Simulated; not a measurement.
# Li9S3N (Pm-3m): the host for defect calculations, part 2 of 4

Aim: the runs on the perfect crystal Li9S3N (Pm-3m) that a defect calculation needs first.

Plane-wave PAW DFT, PBEsol; single point of the host's primitive cell on a dense mesh (the session's first sound run).

So far: Starting point; Primitive cell on a dense mesh.

### Step 3. Self-consistent run

This step: plane-wave PAW DFT, PBEsol; single point of the defect-free supercell, a test of its k-points.

System of this step: Li9S3N (Pm-3m). The cell holds 208 atoms: 144 Li, 48 S and 16 N. Its edges and angles: a = 15.428 Å, b = 15.428 Å, c = 15.428 Å, α = 60.0°, β = 60.0°, γ = 60.0°.

pristine.sampling/input.yaml reads:

```yaml
crystal:
  lattice:
    - [0.0, 10.9094560367, 10.9094560367]
    - [10.9094560367, 0.0, 10.9094560367]
    - [10.9094560367, 10.9094560367, 0.0]
  atoms:
    - { symbol: Li, position: [0.0542406842, 0.3372779475, 0.0542406842] }
    - { symbol: Li, position: [0.3042406842, 0.0872779475, 0.3042406842] }
    - { symbol: Li, position: [0.0542406842, 0.0542406842, 0.0542406842] }
    - { symbol: Li, position: [0.3042406842, 0.3042406842, 0.3042406842] }
    - { symbol: Li, position: [0.1957593158, 0.1957593158, 0.1957593158] }
    - { symbol: Li, position: [0.4457593158, 0.4457593158, 0.4457593158] }
    - { symbol: Li, position: [0.1957593158, 0.4127220525, 0.1957593158] }
    - { symbol: Li, position: [0.4457593158, 0.1627220525, 0.4457593158] }
    - { symbol: Li, position: [0.1627220525, 0.4457593158, 0.4457593158] }
    - { symbol: Li, position: [0.4127220525, 0.1957593158, 0.1957593158] }
    - { symbol: Li, position: [0.0542406842, 0.0542406842, 0.3372779475] }
    - { symbol: Li, position: [0.3042406842, 0.3042406842, 0.0872779475] }
    - { symbol: Li, position: [0.125, 0.125, 0.125] }
    - { symbol: Li, position: [0.375, 0.375, 0.375] }
    - { symbol: Li, position: [0.0872779475, 0.3042406842, 0.3042406842] }
    - { symbol: Li, position: [0.3372779475, 0.0542406842, 0.0542406842] }
    - { symbol: Li, position: [0.1957593158, 0.1957593158, 0.4127220525] }
    - { symbol: Li, position: [0.4457593158, 0.4457593158, 0.1627220525] }
    - { symbol: S, position: [0.0, 0.0, 0.25] }
    - { symbol: S, position: [0.25, 0.25, 0.0] }
    - { symbol: S, position: [0.0, 0.25, 0.25] }
    - { symbol: S, position: [0.25, 0.0, 0.0] }
    - { symbol: S, position: [0.0, 0.25, 0.0] }
    - { symbol: S, position: [0.25, 0.0, 0.25] }
    - { symbol: "N", position: [0.0, 0.0, 0.0] }
    - { symbol: "N", position: [0.25, 0.25, 0.25] }
    - { symbol: Li, position: [0.0542406842, 0.3372779475, 0.5542406842] }
    - { symbol: Li, position: [0.3042406842, 0.0872779475, 0.8042406842] }
    - { symbol: Li, position: [0.0542406842, 0.0542406842, 0.5542406842] }
    - { symbol: Li, position: [0.3042406842, 0.3042406842, 0.8042406842] }
    - { symbol: Li, position: [0.1957593158, 0.1957593158, 0.6957593158] }
    - { symbol: Li, position: [0.4457593158, 0.4457593158, 0.9457593158] }
    - { symbol: Li, position: [0.1957593158, 0.4127220525, 0.6957593158] }
    - { symbol: Li, position: [0.4457593158, 0.1627220525, 0.9457593158] }
    - { symbol: Li, position: [0.1627220525, 0.4457593158, 0.9457593158] }
    - { symbol: Li, position: [0.4127220525, 0.1957593158, 0.6957593158] }
    - { symbol: Li, position: [0.0542406842, 0.0542406842, 0.8372779475] }
    - { symbol: Li, position: [0.3042406842, 0.3042406842, 0.5872779475] }
    - { symbol: Li, position: [0.125, 0.125, 0.625] }
    - { symbol: Li, position: [0.375, 0.375, 0.875] }
    - { symbol: Li, position: [0.0872779475, 0.3042406842, 0.8042406842] }
    - { symbol: Li, position: [0.3372779475, 0.0542406842, 0.5542406842] }
    - { symbol: Li, position: [0.1957593158, 0.1957593158, 0.9127220525] }
    - { symbol: Li, position: [0.4457593158, 0.4457593158, 0.6627220525] }
    - { symbol: S, position: [0.0, 0.0, 0.75] }
    - { symbol: S, position: [0.25, 0.25, 0.5] }
    - { symbol: S, position: [0.0, 0.25, 0.75] }
    - { symbol: S, position: [0.25, 0.0, 0.5] }
    - { symbol: S, position: [0.0, 0.25, 0.5] }
    - { symbol: S, position: [0.25, 0.0, 0.75] }
    - { symbol: "N", position: [0.0, 0.0, 0.5] }
    - { symbol: "N", position: [0.25, 0.25, 0.75] }
    - { symbol: Li, position: [0.0542406842, 0.8372779475, 0.0542406842] }
    - { symbol: Li, position: [0.3042406842, 0.5872779475, 0.3042406842] }
    - { symbol: Li, position: [0.0542406842, 0.5542406842, 0.0542406842] }
    - { symbol: Li, position: [0.3042406842, 0.8042406842, 0.3042406842] }
    - { symbol: Li, position: [0.1957593158, 0.6957593158, 0.1957593158] }
    - { symbol: Li, position: [0.4457593158, 0.9457593158, 0.4457593158] }
    - { symbol: Li, position: [0.1957593158, 0.9127220525, 0.1957593158] }
    - { symbol: Li, position: [0.4457593158, 0.6627220525, 0.4457593158] }
    - { symbol: Li, position: [0.1627220525, 0.9457593158, 0.4457593158] }
    - { symbol: Li, position: [0.4127220525, 0.6957593158, 0.1957593158] }
    - { symbol: Li, position: [0.0542406842, 0.5542406842, 0.3372779475] }
    - { symbol: Li, position: [0.3042406842, 0.8042406842, 0.0872779475] }
    - { symbol: Li, position: [0.125, 0.625, 0.125] }
    - { symbol: Li, position: [0.375, 0.875, 0.375] }
    - { symbol: Li, position: [0.0872779475, 0.8042406842, 0.3042406842] }
    - { symbol: Li, position: [0.3372779475, 0.5542406842, 0.0542406842] }
    - { symbol: Li, position: [0.1957593158, 0.6957593158, 0.4127220525] }
    - { symbol: Li, position: [0.4457593158, 0.9457593158, 0.1627220525] }
    - { symbol: S, position: [0.0, 0.5, 0.25] }
    - { symbol: S, position: [0.25, 0.75, 0.0] }
    - { symbol: S, position: [0.0, 0.75, 0.25] }
    - { symbol: S, position: [0.25, 0.5, 0.0] }
    - { symbol: S, position: [0.0, 0.75, 0.0] }
    - { symbol: S, position: [0.25, 0.5, 0.25] }
    - { symbol: "N", position: [0.0, 0.5, 0.0] }
    - { symbol: "N", position: [0.25, 0.75, 0.25] }
    - { symbol: Li, position: [0.0542406842, 0.8372779475, 0.5542406842] }
    - { symbol: Li, position: [0.3042406842, 0.5872779475, 0.8042406842] }
    - { symbol: Li, position: [0.0542406842, 0.5542406842, 0.5542406842] }
    - { symbol: Li, position: [0.3042406842, 0.8042406842, 0.8042406842] }
    - { symbol: Li, position: [0.1957593158, 0.6957593158, 0.6957593158] }
    - { symbol: Li, position: [0.4457593158, 0.9457593158, 0.9457593158] }
    - { symbol: Li, position: [0.1957593158, 0.9127220525, 0.6957593158] }
    - { symbol: Li, position: [0.4457593158, 0.6627220525, 0.9457593158] }
    - { symbol: Li, position: [0.1627220525, 0.9457593158, 0.9457593158] }
    - { symbol: Li, position: [0.4127220525, 0.6957593158, 0.6957593158] }
    - { symbol: Li, position: [0.0542406842, 0.5542406842, 0.8372779475] }
    - { symbol: Li, position: [0.3042406842, 0.8042406842, 0.5872779475] }
    - { symbol: Li, position: [0.125, 0.625, 0.625] }
    - { symbol: Li, position: [0.375, 0.875, 0.875] }
    - { symbol: Li, position: [0.0872779475, 0.8042406842, 0.8042406842] }
    - { symbol: Li, position: [0.3372779475, 0.5542406842, 0.5542406842] }
    - { symbol: Li, position: [0.1957593158, 0.6957593158, 0.9127220525] }
    - { symbol: Li, position: [0.4457593158, 0.9457593158, 0.6627220525] }
    - { symbol: S, position: [0.0, 0.5, 0.75] }
    - { symbol: S, position: [0.25, 0.75, 0.5] }
    - { symbol: S, position: [0.0, 0.75, 0.75] }
    - { symbol: S, position: [0.25, 0.5, 0.5] }
    - { symbol: S, position: [0.0, 0.75, 0.5] }
    - { symbol: S, position: [0.25, 0.5, 0.75] }
    - { symbol: "N", position: [0.0, 0.5, 0.5] }
    - { symbol: "N", position: [0.25, 0.75, 0.75] }
    - { symbol: Li, position: [0.5542406842, 0.3372779475, 0.0542406842] }
    - { symbol: Li, position: [0.8042406842, 0.0872779475, 0.3042406842] }
    - { symbol: Li, position: [0.5542406842, 0.0542406842, 0.0542406842] }
    - { symbol: Li, position: [0.8042406842, 0.3042406842, 0.3042406842] }
    - { symbol: Li, position: [0.6957593158, 0.1957593158, 0.1957593158] }
    - { symbol: Li, position: [0.9457593158, 0.4457593158, 0.4457593158] }
    - { symbol: Li, position: [0.6957593158, 0.4127220525, 0.1957593158] }
    - { symbol: Li, position: [0.9457593158, 0.1627220525, 0.4457593158] }
    - { symbol: Li, position: [0.6627220525, 0.4457593158, 0.4457593158] }
    - { symbol: Li, position: [0.9127220525, 0.1957593158, 0.1957593158] }
    - { symbol: Li, position: [0.5542406842, 0.0542406842, 0.3372779475] }
    - { symbol: Li, position: [0.8042406842, 0.3042406842, 0.0872779475] }
    - { symbol: Li, position: [0.625, 0.125, 0.125] }
    - { symbol: Li, position: [0.875, 0.375, 0.375] }
    - { symbol: Li, position: [0.5872779475, 0.3042406842, 0.3042406842] }
    - { symbol: Li, position: [0.8372779475, 0.0542406842, 0.0542406842] }
    - { symbol: Li, position: [0.6957593158, 0.1957593158, 0.4127220525] }
    - { symbol: Li, position: [0.9457593158, 0.4457593158, 0.1627220525] }
    - { symbol: S, position: [0.5, 0.0, 0.25] }
    - { symbol: S, position: [0.75, 0.25, 0.0] }
    - { symbol: S, position: [0.5, 0.25, 0.25] }
    - { symbol: S, position: [0.75, 0.0, 0.0] }
    - { symbol: S, position: [0.5, 0.25, 0.0] }
    - { symbol: S, position: [0.75, 0.0, 0.25] }
    - { symbol: "N", position: [0.5, 0.0, 0.0] }
    - { symbol: "N", position: [0.75, 0.25, 0.25] }
    - { symbol: Li, position: [0.5542406842, 0.3372779475, 0.5542406842] }
    - { symbol: Li, position: [0.8042406842, 0.0872779475, 0.8042406842] }
    - { symbol: Li, position: [0.5542406842, 0.0542406842, 0.5542406842] }
    - { symbol: Li, position: [0.8042406842, 0.3042406842, 0.8042406842] }
    - { symbol: Li, position: [0.6957593158, 0.1957593158, 0.6957593158] }
    - { symbol: Li, position: [0.9457593158, 0.4457593158, 0.9457593158] }
    - { symbol: Li, position: [0.6957593158, 0.4127220525, 0.6957593158] }
    - { symbol: Li, position: [0.9457593158, 0.1627220525, 0.9457593158] }
    - { symbol: Li, position: [0.6627220525, 0.4457593158, 0.9457593158] }
    - { symbol: Li, position: [0.9127220525, 0.1957593158, 0.6957593158] }
    - { symbol: Li, position: [0.5542406842, 0.0542406842, 0.8372779475] }
    - { symbol: Li, position: [0.8042406842, 0.3042406842, 0.5872779475] }
    - { symbol: Li, position: [0.625, 0.125, 0.625] }
    - { symbol: Li, position: [0.875, 0.375, 0.875] }
    - { symbol: Li, position: [0.5872779475, 0.3042406842, 0.8042406842] }
    - { symbol: Li, position: [0.8372779475, 0.0542406842, 0.5542406842] }
    - { symbol: Li, position: [0.6957593158, 0.1957593158, 0.9127220525] }
    - { symbol: Li, position: [0.9457593158, 0.4457593158, 0.6627220525] }
    - { symbol: S, position: [0.5, 0.0, 0.75] }
    - { symbol: S, position: [0.75, 0.25, 0.5] }
    - { symbol: S, position: [0.5, 0.25, 0.75] }
    - { symbol: S, position: [0.75, 0.0, 0.5] }
    - { symbol: S, position: [0.5, 0.25, 0.5] }
    - { symbol: S, position: [0.75, 0.0, 0.75] }
    - { symbol: "N", position: [0.5, 0.0, 0.5] }
    - { symbol: "N", position: [0.75, 0.25, 0.75] }
    - { symbol: Li, position: [0.5542406842, 0.8372779475, 0.0542406842] }
    - { symbol: Li, position: [0.8042406842, 0.5872779475, 0.3042406842] }
    - { symbol: Li, position: [0.5542406842, 0.5542406842, 0.0542406842] }
    - { symbol: Li, position: [0.8042406842, 0.8042406842, 0.3042406842] }
    - { symbol: Li, position: [0.6957593158, 0.6957593158, 0.1957593158] }
    - { symbol: Li, position: [0.9457593158, 0.9457593158, 0.4457593158] }
    - { symbol: Li, position: [0.6957593158, 0.9127220525, 0.1957593158] }
    - { symbol: Li, position: [0.9457593158, 0.6627220525, 0.4457593158] }
    - { symbol: Li, position: [0.6627220525, 0.9457593158, 0.4457593158] }
    - { symbol: Li, position: [0.9127220525, 0.6957593158, 0.1957593158] }
    - { symbol: Li, position: [0.5542406842, 0.5542406842, 0.3372779475] }
    - { symbol: Li, position: [0.8042406842, 0.8042406842, 0.0872779475] }
    - { symbol: Li, position: [0.625, 0.625, 0.125] }
    - { symbol: Li, position: [0.875, 0.875, 0.375] }
    - { symbol: Li, position: [0.5872779475, 0.8042406842, 0.3042406842] }
    - { symbol: Li, position: [0.8372779475, 0.5542406842, 0.0542406842] }
    - { symbol: Li, position: [0.6957593158, 0.6957593158, 0.4127220525] }
    - { symbol: Li, position: [0.9457593158, 0.9457593158, 0.1627220525] }
    - { symbol: S, position: [0.5, 0.5, 0.25] }
    - { symbol: S, position: [0.75, 0.75, 0.0] }
    - { symbol: S, position: [0.5, 0.75, 0.25] }
    - { symbol: S, position: [0.75, 0.5, 0.0] }
    - { symbol: S, position: [0.5, 0.75, 0.0] }
    - { symbol: S, position: [0.75, 0.5, 0.25] }
    - { symbol: "N", position: [0.5, 0.5, 0.0] }
    - { symbol: "N", position: [0.75, 0.75, 0.25] }
    - { symbol: Li, position: [0.5542406842, 0.8372779475, 0.5542406842] }
    - { symbol: Li, position: [0.8042406842, 0.5872779475, 0.8042406842] }
    - { symbol: Li, position: [0.5542406842, 0.5542406842, 0.5542406842] }
    - { symbol: Li, position: [0.8042406842, 0.8042406842, 0.8042406842] }
    - { symbol: Li, position: [0.6957593158, 0.6957593158, 0.6957593158] }
    - { symbol: Li, position: [0.9457593158, 0.9457593158, 0.9457593158] }
    - { symbol: Li, position: [0.6957593158, 0.9127220525, 0.6957593158] }
    - { symbol: Li, position: [0.9457593158, 0.6627220525, 0.9457593158] }
    - { symbol: Li, position: [0.6627220525, 0.9457593158, 0.9457593158] }
    - { symbol: Li, position: [0.9127220525, 0.6957593158, 0.6957593158] }
    - { symbol: Li, position: [0.5542406842, 0.5542406842, 0.8372779475] }
    - { symbol: Li, position: [0.8042406842, 0.8042406842, 0.5872779475] }
    - { symbol: Li, position: [0.625, 0.625, 0.625] }
    - { symbol: Li, position: [0.875, 0.875, 0.875] }
    - { symbol: Li, position: [0.5872779475, 0.8042406842, 0.8042406842] }
    - { symbol: Li, position: [0.8372779475, 0.5542406842, 0.5542406842] }
    - { symbol: Li, position: [0.6957593158, 0.6957593158, 0.9127220525] }
    - { symbol: Li, position: [0.9457593158, 0.9457593158, 0.6627220525] }
    - { symbol: S, position: [0.5, 0.5, 0.75] }
    - { symbol: S, position: [0.75, 0.75, 0.5] }
    - { symbol: S, position: [0.5, 0.75, 0.75] }
    - { symbol: S, position: [0.75, 0.5, 0.5] }
    - { symbol: S, position: [0.5, 0.75, 0.5] }
    - { symbol: S, position: [0.75, 0.5, 0.75] }
    - { symbol: "N", position: [0.5, 0.5, 0.5] }
    - { symbol: "N", position: [0.75, 0.75, 0.75] }
basis:
  ecutwfc: 420
  xc_grid: 2
hamiltonian:
  xc: pbesol
kpoints:
  mp_grid: { grid: [1, 1, 1] }
scf:
  occupations: { method: fermi_dirac, width: 0.01 }
  max_iter: 80
```

Launch:

```console
$ dft run input.yaml --threads 4 --pin off --max-ram 7536MiB --backend cpu --events-out ev --progress --plain --runs-dir out
```

Numbers of over 12 decimals in the logs are rounded to 6 here.

What it wrote:

```text
[...]
Crystal: 208 atoms, lattice volume = 2596.805 Å³
Basis set: ecut = 420 eV, 50701 PW (Γ), exchange–correlation on 216×216×216 points (8 copies of the dense FFT grid, shifted against one another)
Bands: 608, of which v1, the nominal top of the filled ones, is band 400 counted from 1 (399 counted from 0)
Symmetry: 768 space group operations
[...]
k-points: 1
[...]
SCF iter   1: F=—  HF=-77983.484068 eV  |F-HF|=—  |Δ(HF+E_count)|=         —  Δρ=5.40e-3  dr2=9.77e-1  ethr=1.77e-3  ⟨swp⟩=7.0  Hψ=2457  notcnv=0  defer=126
[...]
SCF iter   6: F=-77983.139157 eV  HF=-77983.139157 eV  |F-HF|=9.98e-9  |Δ(HF+E_count)|=   2.32e-7  Δρ=1.73e-6  dr2=7.64e-8  ethr=1.25e-10  ⟨swp⟩=3.0  Hψ=1060  notcnv=0
SCF 1 converged in 6 iterations: F = -77983.139157 eV  dr2 = 7.64e-8
[...]
SCF converged after 6 iterations
Free energy (F): -77983.139157 eV
[...]
Internal energy: -77983.139157 eV  (E = F + TS)
E sigma→0 (E₀):  -77983.139157 eV
Fermi energy:    4.876136 eV
[...]
```

Elapsed: 13 s, on 4 threads of Intel Xeon 6975P-C (Granite Rapids), shared host; peak memory 4 GiB; 47 s of CPU time.

Numbers from this step:

| Property | Result |
| --- | --- |
| energy over dense mesh | 0.004437 eV/atom |

(Continued in part 3 of 4.)

[Logs are printed without paths, hosts, clocks, repeated set-up lines and the standing remarks that a program may print on its own settings, such as how far it seeks lower states.]

[Hosts, paths, dates, database ids (printed as entryN), source tags and the programs' standing remarks are cut or masked in the printed files.]

[Runs of the host that timed out are not shown.]

[For some hosts the program warned that the k-mesh of the response run may be too coarse for force constants and the static dielectric constant; such warnings are not always shown.]
